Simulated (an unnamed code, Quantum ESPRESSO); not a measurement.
# Bands by layer and vacuum level of monolayer LaI2, part 3 of 3

How far below the vacuum do the levels of monolayer LaI2 lie, and where along the normal do they sit? Spin–orbit coupling is left out of the bands unless a step names it.

The unnamed code and Quantum ESPRESSO 7.5; DFT, LDA+U, plane-wave PAW, default files, scalar-relativistic (the session's first sound run).

So far, work function, upper face (eV): step 3 (relaxing the atoms) 4.01; step 4 (bands by layer) 4.13.

## (5) With PBEsol

This step: DFT, PBEsol+U, plane-wave PAW, default files, scalar-relativistic (unnamed code).

The run is repeated with PBEsol on the same cell, to see how much the levels hang on the functional.

Input file input.yaml:

```yaml
crystal:
  lattice:
    - [3.8267516693, 0.0, 0.0]
    - [0.0, 3.8267516693, 0.0]
    - [0.0, 0.0, 18.7719]
  atoms:
    - { symbol: I, position: [0.0, 0.0, 0.5996962727], spin: 0.3 }
    - { symbol: La, position: [0.5, 0.5, 0.5] }
    - { symbol: I, position: [0.0, 0.0, 0.4003037273], spin: 0.3 }
magnetization:
  spin_polarized: true
kpoints:
  mp_grid: { grid: [8, 8, 1] }
scf:
  occupations: { method: fermi_dirac, width: 0.02 }
  n_extra_bands: 8
hamiltonian:
  xc: pbesol
  pseudopotentials: { kind: paw }
  hubbard: [{ species: La, l: f, u_eff: 6 }]
output:
  forces: true
  write_potential: true
  volumetric_format: []
  eigenstates:
    kpoints:
      - [0.5, 0.5, 0.0]
      - [0.475, 0.475, 0.0]
      - [0.45, 0.45, 0.0]
      - [0.425, 0.425, 0.0]
      - [0.4, 0.4, 0.0]
      - [0.375, 0.375, 0.0]
      # [... 40 more points ...]
      - [0.5, 0.42857143, 0.0]
      - [0.5, 0.46428571, 0.0]
    e_range: [-8.0, 6.0]
    unfold:
      supercell_matrix: [[1, 0, 0], [0, 1, 0], [0, 0, 1]]
      layers:
        axis: 3
        edges: [0.187219, 0.425228, 0.468037, 0.531963, 0.574772, 0.81278]
```

Command:

```bash
$ dft run input.yaml --threads 4 --pin off --max-ram 12288MiB --backend cpu --events-out ev --progress --plain --runs-dir out
```

Run time: 18 s. Hardware: 4 threads of Arm Neoverse V2, shared host; peak memory 0.91 GiB.

This step gave:

| Quantity | Value |
| --- | --- |
| free energy | -21029.8017 eV |
| energy at zero smearing | -21029.8004 eV |
| smearing term TS | 0.002686 eV |
| Fermi energy | 1.420 eV |
| work function, upper face | 3.941 eV |
| work function, lower face | 3.941 eV |

A(k,E), total, spin up over k along the path and E. Zero: Fermi level.

Ten even steps from '_' (0.0 eV⁻¹) to '@' (6.3 eV⁻¹), each cell a mean:
```
@@%%**++++##%%%%@@@@%%%%@@%%%%####++++**%%@@@@%%%%%%**++%%@@
====**======::::..::****++******==----====--::====::--**++==
------==--::--======--::::::------==++--..::====--====::----
____..::--::......______________::--========::....::::::____
__________::____________________....________........________
__..::::::::--::::::::......::::__________________..::::..__
....________..::..____......____________________....____....
________________::________________....______..::..__________
__________________....________::......::::::..______________
____________________..::..::..______________________________
________________________..__________________________________
..____________________..::....____..::::::::..____________..
....::::::..__..::--**##**##**++++==--......::::::::::::....
__________..--==++##**======++--::::------======--..________
________..--====++::________..==..______....__..::::::..____
======++**++++==________________--====::::::::::..::..::----
==--==++====--::::..__________..::::..::::::::::--==****====
======::..________..::::::::::..____::..______..::------====
______________________________________..::::::..____________
____________________________________________________________
____________________________________________________________
____________________________________________________________
```
Columns: k along the path (Å⁻¹) from 0 to 2.80; rows upwards: E (eV) from -7.7 to 3.86.

Peaks of A(k,E) at the labelled points: for each region the eleven nearest the zero at most, each over 6 % of that point's highest, and the highest may be left out; weight and spread sum the levels within three half widths or 0.3 eV, so near peaks share levels. Peaks of the spectral function, the first 40 of 74 rows:

```
point  weight on  E (eV)  A (1/eV)  weight near the peak  rms spread of levels (eV)
    M      total   -5.42     13.09                     4                          0
    M      total   -4.84     7.842                     2                          0
    M      total   -4.52     13.45                     4                          0
    M      total    -2.5      6.39                     2                          0
    M      total    0.64     6.417                     2                          0
    M      total    2.84     13.31                     4                          0
    M      total    3.62     18.44                     8                      0.089
    M        top   -5.42     4.232                 1.297                          0
    M        top   -4.84     2.027                  0.47                          0
    M        top   -4.52     4.892                  1.48                          0
    M        top    -2.5     1.922                 0.602                          0
    M        top    0.64     1.881                 0.589                          0
    M        top    2.84     2.732                 0.828                          0
    M        top    3.44     3.147                 1.197                      0.064
    M     middle   -4.84     1.875                 0.562                          0
    M     middle   -4.52     0.955                 0.248                          0
    M     middle    2.84     3.004                 0.842                          0
    M     middle    3.64     12.74                 4.415                       0.06
    Γ      total   -5.44     6.425                     2                          0
    Γ      total    -3.2     8.505                     6                      0.115
    Γ      total   -2.96     14.22                     6                      0.115
    Γ      total   -2.48     13.44                     4                          0
    Γ      total   -1.38     6.577                     2                          0
    Γ      total    0.72     6.477                     2                          0
    Γ      total    2.52     6.883                     2                          0
    Γ      total    3.16     13.77                     4                      0.002
    Γ      total    3.54     10.14                     8                      0.105
    Γ      total    3.78      20.3                     8                      0.105
    Γ        top   -5.44     1.481                  0.46                          0
    Γ        top   -3.18     2.661                 1.952                      0.113
    Γ        top   -2.96     4.754                 1.952                      0.113
    Γ        top   -2.48     4.865                 1.461                          0
    Γ        top   -1.38     0.334                 0.083                          0
    Γ        top    0.72     1.503                 0.466                          0
    Γ        top    2.52     2.188                 0.672                          0
    Γ        top    3.16     1.016                  0.25                      0.002
    Γ        top    3.54     2.479                 0.802                      0.059
    Γ     middle   -5.44     1.724                 0.539                          0
    Γ     middle   -1.38     3.867                 1.208                          0
    Γ     middle    0.72     1.524                 0.465                          0
```

From the Fermi level. Planar mean, electrostatic potential against z:

z (Å), planar mean, electrostatic potential (eV) and a bar from the least value:
```
      0.0        3.9 ##############################
      0.5        3.9 ##############################
      1.0        3.9 ##############################
      1.5        3.9 ##############################
      2.0        3.9 ##############################
      2.5        3.9 ##############################
      3.0        3.9 ##############################
      3.5        3.9 ##############################
      4.0        3.9 ##############################
      4.5        3.9 ##############################
      5.0        3.9 ##############################
      5.5        3.8 ##############################
      6.0        3.3 #############################
      6.5        1.1 ########################
      7.0       -2.6 ################
      7.5       -2.9 ################
      8.0       -4.7 ############
      8.5       -5.4 ##########
      9.0       -9.6 #
      9.5      -10.3 
     10.0       -7.8 #####
     10.5       -5.0 ###########
     11.0       -3.8 ##############
     11.5       -2.9 ################
     12.0       -1.3 ###################
     12.5        2.5 ###########################
     13.0        3.6 #############################
     13.5        3.9 ##############################
     14.0        3.9 ##############################
     14.5        3.9 ##############################
     15.0        3.9 ##############################
     15.5        3.9 ##############################
     16.0        3.9 ##############################
     16.5        3.9 ##############################
     17.0        3.9 ##############################
     17.5        3.9 ##############################
     18.0        3.9 ##############################
     18.5        3.9 ##############################
```

Levels are drawn here with a half width of 0.1 eV, so heights of A(k,E) don't compare between steps with other widths.

Side by side:

```
                      quantity  this run  base run  difference
work function, upper face (eV)    3.9409    4.1298      -0.189
work function, lower face (eV)    3.9409    4.1298      -0.189
```

One result that differs is the work function, upper face, 3.94 eV against 4.13 eV.

No moment survives the cycle: this start ends non-magnetic.

## (6) Quantum ESPRESSO: self-consistent run

This step: DFT, LDA+U, plane waves, ultrasoft GBRV pseudopotentials, scalar-relativistic (Quantum ESPRESSO 7.5).

The main run's cell is run in Quantum ESPRESSO, with other potentials, to see which digits hang on the program.

Input file scf.in:

```
&control
  calculation = 'scf'
  prefix = 'pes'
  outdir = './tmp'
  pseudo_dir = './pp'
  tprnfor = .true.
/
&system
  ibrav = 0
  nat = 3
  ntyp = 2
  ecutwfc = 40.0
  ecutrho = 200.0
  occupations = 'smearing'
  nbnd = 21
  smearing = 'fd'
  degauss = 0.00147
  nspin = 2
  starting_magnetization(1) = 0.043
/
&electrons
  conv_thr = 1.8e-08
  mixing_beta = 0.3
  electron_maxstep = 120
  mixing_mode = 'local-TF'
/
ATOMIC_SPECIES
I 126.9045 i_lda_v1.uspp.F.UPF
La 138.9055 la_lda_v1.uspp.F.UPF
CELL_PARAMETERS angstrom
 3.826751669 -0.000000000 0.000000000
 -0.000000000 3.826751669 0.000000000
 0.000000000 0.000000000 18.771900000
ATOMIC_POSITIONS crystal
I -0.000000000 0.000000000 0.599696273
La 0.500000000 0.500000000 0.500000000
I -0.000000000 0.000000000 0.400303727
K_POINTS automatic
8 8 1 0 0 0
HUBBARD (ortho-atomic)
U La-4f 6
```

Command:

```bash
$ OMP_NUM_THREADS=1 mpirun -n 4 pw.x -nk 4 -in scf.in > scf.out
```

The run ended with an error.

The program's message: “Error in routine offset_atom_wfc (1): Hubbard manifold with zero occupations is not allowed”

## (7) Summary of results

- work function: 4.13 eV

In words: The Fermi level of monolayer LaI2 lies 4.13 eV below the vacuum. At 21.2 eV the valence spectrum has its highest listed peaks within 10.8 eV at 0.1 eV (La 5d), 0.3 eV (La 5d), 3.1 eV (I 5p), 4.5 eV (I 5p) and 4.8 eV (I 5p). At 1486.7 eV the valence spectrum has its highest listed peaks within 13 eV at 3.1 eV (I 5p), 4.5 eV (I 5p) and 4.8 eV (I 5p), and the deeper La 5p line at 17.4 eV is higher still (without the spin–orbit splitting that a measurement shows). The shell named is the one with most of the intensity, cross sections included, not always the one with most states there. With PBEsol, the work function moves from 4.13 to 3.94 eV. Small or evenly spaced maxima in the DOS and spectra can be ripples of the k-mesh. Spin–orbit coupling is left out, which matters for the heavy atoms here.

[Logs are printed without paths, hosts, clocks, repeated set-up lines and the standing remarks that a program may print on its own settings, such as how far it seeks lower states.]

[Hosts, paths, dates, database ids (printed as entryN), source tags and the programs' standing remarks are cut or masked in the printed files.]

[Maps of the electrostatic potential energy from the unnamed code leave out the sawtooth potential of an applied field or a dipole correction, so their vacuum need not be flat; work functions include it.]
